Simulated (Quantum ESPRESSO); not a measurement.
# TiAu: spin-resolved density of states

Wanted: the exchange-split electronic structure of TiAu.

Program: Quantum ESPRESSO 7.5. Level of theory: PBE; plane waves with GBRV 1.5 PBE potentials, no spin-orbit coupling. Results are calculated unless marked as measured.

### Step 1. Set-up

Symmetry: Pmma, No. 51, orthorhombic system. Conventional cell: a = 4.615 Å, b = 2.955 Å, c = 4.948 Å, α = 90.00°, β = 90.00°, γ = 90.00°. Nearest to Ti lie 8 Au at 2.83 to 2.90 Å and 4 Ti at 2.91 to 2.96 Å. Nearest to Au lie 8 Ti at 2.83 to 2.90 Å and 4 Au at 2.89 to 2.96 Å. Farther neighbours are not listed.

The cell comes from Materials Project 2023-11-01, a database of computed structures, and need not be the stable phase.

### Step 2. Ground-state run

This state came out lowest in a comparison of starts that is told elsewhere.

The input, pw.in:

```
&CONTROL
  calculation = 'scf'
  prefix = 'pwscf'
  outdir = './tmp'
  pseudo_dir = './pseudo'
  disk_io = 'low'
/
&SYSTEM
  ibrav = 0
  celldm(1) = 8
  nat = 8
  ntyp = 3
  ecutwfc = 40
  ecutrho = 280
  nbnd = 63
  occupations = 'smearing'
  smearing = 'fd'
  degauss = 0.00734986
  nspin = 2
  starting_magnetization(1) = 0.0833
  starting_magnetization(2) = -0.0833
  starting_magnetization(3) = 0
/
&ELECTRONS
  conv_thr = 1.6d-08
  electron_maxstep = 150
  mixing_beta = 0.3
/
ATOMIC_SPECIES
Ti1    47.8670 ti_pbe_v1.4.uspp.F.UPF
Ti2    47.8670 ti_pbe_v1.4.uspp.F.UPF
Au    196.9666 au_pbe_v1.uspp.F.UPF
CELL_PARAMETERS alat
   1.0901526168627    0.0000000000000    0.0000000000000
   0.0000000000000    0.6980635076285    0.0000000000000
   0.0000000000000    0.0000000000000    2.3373611420064
ATOMIC_POSITIONS crystal
Ti1     0.2500000000    0.0000000000    0.4100952550
Ti2     0.2500000000    0.0000000000    0.9100952550
Ti2     0.7500000000    0.0000000000    0.0899047450
Ti1     0.7500000000    0.0000000000    0.5899047450
Au      0.2500000000    0.5000000000    0.1620552400
Au      0.2500000000    0.5000000000    0.6620552400
Au      0.7500000000    0.5000000000    0.3379447600
Au      0.7500000000    0.5000000000    0.8379447600
K_POINTS automatic
6 10 3 0 0 0
```

On the command line:

```bash
$ OMP_NUM_THREADS=1 mpirun -n 4 pw.x -nk 4 -in pw.in > pw.out
```

Log:

```text
Program PWSCF v.7.5 starts

     Message from routine setup:
     using ibrav=0 with symmetry is DISCOURAGED, use correct ibrav instead

     K-points division:     npool     =       4
     Subspace diagonalization in iterative solution of the eigenvalue problem:

     bravais-lattice index     =            0
     lattice parameter (alat)  =       8.0000  a.u.
     unit-cell volume          =     910.7056 (a.u.)^3
     number of atoms/cell      =            8
     number of atomic types    =            3
     number of electrons       =        92.00
     number of Kohn-Sham states=           63
     kinetic-energy cutoff     =      40.0000  Ry
     charge density cutoff     =     280.0000  Ry
     scf convergence threshold =      1.6E-08
     mixing beta               =       0.3000
     number of iterations used =            8  plain     mixing
     Exchange-correlation= SLA  PW   PBE  PBE
                           (   1   4   3   4   0   0   0)

     celldm(1)=   8.000000  celldm(2)=   0.000000  celldm(3)=   0.000000
     celldm(4)=   0.000000  celldm(5)=   0.000000  celldm(6)=   0.000000

     crystal axes: (cart. coord. in units of alat)
               a(1) = (   1.090153   0.000000   0.000000 )
               a(2) = (   0.000000   0.698064   0.000000 )
               a(3) = (   0.000000   0.000000   2.337361 )

     reciprocal axes: (cart. coord. in units 2 pi/alat)
               b(1) = (  0.917303  0.000000  0.000000 )
               b(2) = (  0.000000  1.432534  0.000000 )
               b(3) = (  0.000000  0.000000  0.427833 )

     PseudoPot. # 1 for Ti read from file:
     ti_pbe_v1.4.uspp.F.UPF
     Pseudo is Ultrasoft + core correction, Zval = 12.0

     PseudoPot. # 2 for Ti read from file:
     ti_pbe_v1.4.uspp.F.UPF
     Pseudo is Ultrasoft + core correction, Zval = 12.0

     PseudoPot. # 3 for Au read from file:
     au_pbe_v1.uspp.F.UPF
     Pseudo is Ultrasoft + core correction, Zval = 11.0

     atomic species   valence    mass     pseudopotential
     Ti1              12.00    47.86700     Ti( 1.00)
     Ti2              12.00    47.86700     Ti( 1.00)
     Au               11.00   196.96660     Au( 1.00)

     Starting magnetic structure
     atomic species   magnetization
     Ti1             0.083
     Ti2            -0.083
     Au              0.000

      8 Sym. Ops., with inversion, found ( 4 have fractional translation)

   Cartesian axes

     site n.     atom                  positions (alat units)
         1        Ti1    tau(   1) = (   0.2725382   0.0000000   0.9585407  )
         2        Ti2    tau(   2) = (   0.2725382   0.0000000   2.1272213  )
         3        Ti2    tau(   3) = (   0.8176145   0.0000000   0.2101399  )
         4        Ti1    tau(   4) = (   0.8176145   0.0000000   1.3788204  )
         5        Au     tau(   5) = (   0.2725382   0.3490318   0.3787816  )
         6        Au     tau(   6) = (   0.2725382   0.3490318   1.5474622  )
         7        Au     tau(   7) = (   0.8176145   0.3490318   0.7898990  )
         8        Au     tau(   8) = (   0.8176145   0.3490318   1.9585795  )

     number of k points=    48  Fermi-Dirac smearing, width (Ry)=  0.0073
                       cart. coord. in units 2pi/alat
        k(    1) = (   0.0000000   0.0000000   0.0000000), wk =   0.0055556
        k(    2) = (   0.0000000   0.0000000   0.1426110), wk =   0.0111111
        k(    3) = (   0.0000000   0.1432534   0.0000000), wk =   0.0111111
        k(    4) = (   0.0000000   0.1432534   0.1426110), wk =   0.0222222
        k(    5) = (   0.0000000   0.2865069   0.0000000), wk =   0.0111111
        [... 43 further k-points ...]

     Dense  grid:    72049 G-vectors     FFT dimensions: (  48,  30, 100)

     Smooth grid:    31155 G-vectors     FFT dimensions: (  36,  24,  75)

     Check: negative core charge=   -0.000003
     Generating pointlists ...
     new r_m :   0.2759 (alat units)  2.2072 (a.u.) for type    1
     new r_m :   0.2759 (alat units)  2.2072 (a.u.) for type    2
     new r_m :   0.2759 (alat units)  2.2072 (a.u.) for type    3

     Initial potential from superposition of free atoms

     starting charge      87.9993, renormalised to      92.0000

     negative rho (up, down):  3.004E-03 3.004E-03
     Starting wfcs are   76 randomized atomic wfcs

     Self-consistent Calculation

     iteration #  1     ecut=    40.00 Ry     beta= 0.30
     Davidson diagonalization with overlap
     ethr =  1.00E-02,  avg # of iterations =  2.6

     negative rho (up, down):  2.027E-03 2.027E-03

     total energy              =    -924.55219849 Ry
     estimated scf accuracy    <      32.79954797 Ry

     total magnetization       =    -0.00 Bohr mag/cell
     absolute magnetization    =     2.56 Bohr mag/cell

     iteration #  2     ecut=    40.00 Ry     beta= 0.30
     Davidson diagonalization with overlap
     ethr =  1.00E-02,  avg # of iterations =  4.1

     negative rho (up, down):  2.332E-03 2.332E-03

     total energy              =    -937.07843511 Ry
     estimated scf accuracy    <      18.58924636 Ry

     total magnetization       =    -0.00 Bohr mag/cell
     absolute magnetization    =     0.31 Bohr mag/cell

     [... further iterations left out ...]

     iteration # 19     ecut=    40.00 Ry     beta= 0.30
     Davidson diagonalization with overlap
     ethr =  4.14E-10,  avg # of iterations =  3.6

     negative rho (up, down):  2.231E-03 2.231E-03

     total energy              =    -937.19972446 Ry
     estimated scf accuracy    <       0.00000004 Ry

     total magnetization       =    -0.00 Bohr mag/cell
     absolute magnetization    =     4.03 Bohr mag/cell

     iteration # 20     ecut=    40.00 Ry     beta= 0.30
     Davidson diagonalization with overlap
     ethr =  4.72E-11,  avg # of iterations =  4.1

     negative rho (up, down):  2.232E-03 2.232E-03

     Magnetic moment per site  (integrated on atomic sphere of radius R)
     atom   1 (R=0.276)  charge= 10.3546  magn=  0.7798
     atom   2 (R=0.276)  charge= 10.3545  magn= -0.7799
     atom   3 (R=0.276)  charge= 10.3545  magn= -0.7799
     atom   4 (R=0.276)  charge= 10.3546  magn=  0.7798
     atom   5 (R=0.276)  charge=  9.3161  magn= -0.0278
     atom   6 (R=0.276)  charge=  9.3161  magn=  0.0278
     atom   7 (R=0.276)  charge=  9.3161  magn=  0.0278
     atom   8 (R=0.276)  charge=  9.3161  magn= -0.0278

     End of self-consistent calculation

     [... lines left out ...]
     the Fermi energy is    15.1509 ev

!    total energy              =    -937.19972468 Ry
     estimated scf accuracy    <       0.00000002 Ry
     smearing contrib. (-TS)   =      -0.01703791 Ry
     internal energy E=F+TS    =    -937.18268677 Ry

     The total energy is F=E-TS. E is the sum of the following terms:
     one-electron contribution =    -113.60661289 Ry
     hartree contribution      =     128.59441366 Ry
     xc contribution           =    -321.13158981 Ry
     ewald contribution        =    -631.03889772 Ry

     total magnetization       =    -0.00 Bohr mag/cell
     absolute magnetization    =     4.04 Bohr mag/cell

     convergence has been achieved in  20 iterations

=------------------------------------------------------------------------------=
   JOB DONE.
=------------------------------------------------------------------------------=
```

Run time: 4.3 min. Hardware: 4 MPI ranks of Arm Neoverse V2, shared host; peak memory 1.2 GiB; 17 min of CPU time.

Spin moment in the atom's sphere by atom:

| atom | spin moment in the atom's sphere (μB) |
| --- | --- |
| Ti1 | 0.780 |
| Ti2 | -0.780 |
| Ti3 | -0.780 |
| Ti4 | 0.780 |
| Au5 | -0.028 |
| Au6 | 0.028 |
| Au7 | 0.028 |
| Au8 | -0.028 |

This step gave:

| Property | Result |
| --- | --- |
| smearing term TS | 0.2318 eV |
| magnetization | 0 μB |
| absolute magnetization | 4.035 μB |
| final state | antiferromagnetic |

[end of part 1 of 2]

[Logs and program files are shortened in this print: banners, set-up blocks, solver, clock and traceback lines can be left out without a mark of their own.]

[Logs are printed without paths, hosts, clocks, repeated set-up lines and the standing remarks that a program may print on its own settings, such as how far it seeks lower states.]

[Hosts, paths, dates, database ids (printed as entryN), source tags and the programs' standing remarks are cut or masked in the printed files.]

[Where a cell is said to come from a database of computed structures, the database is the Materials Project.]
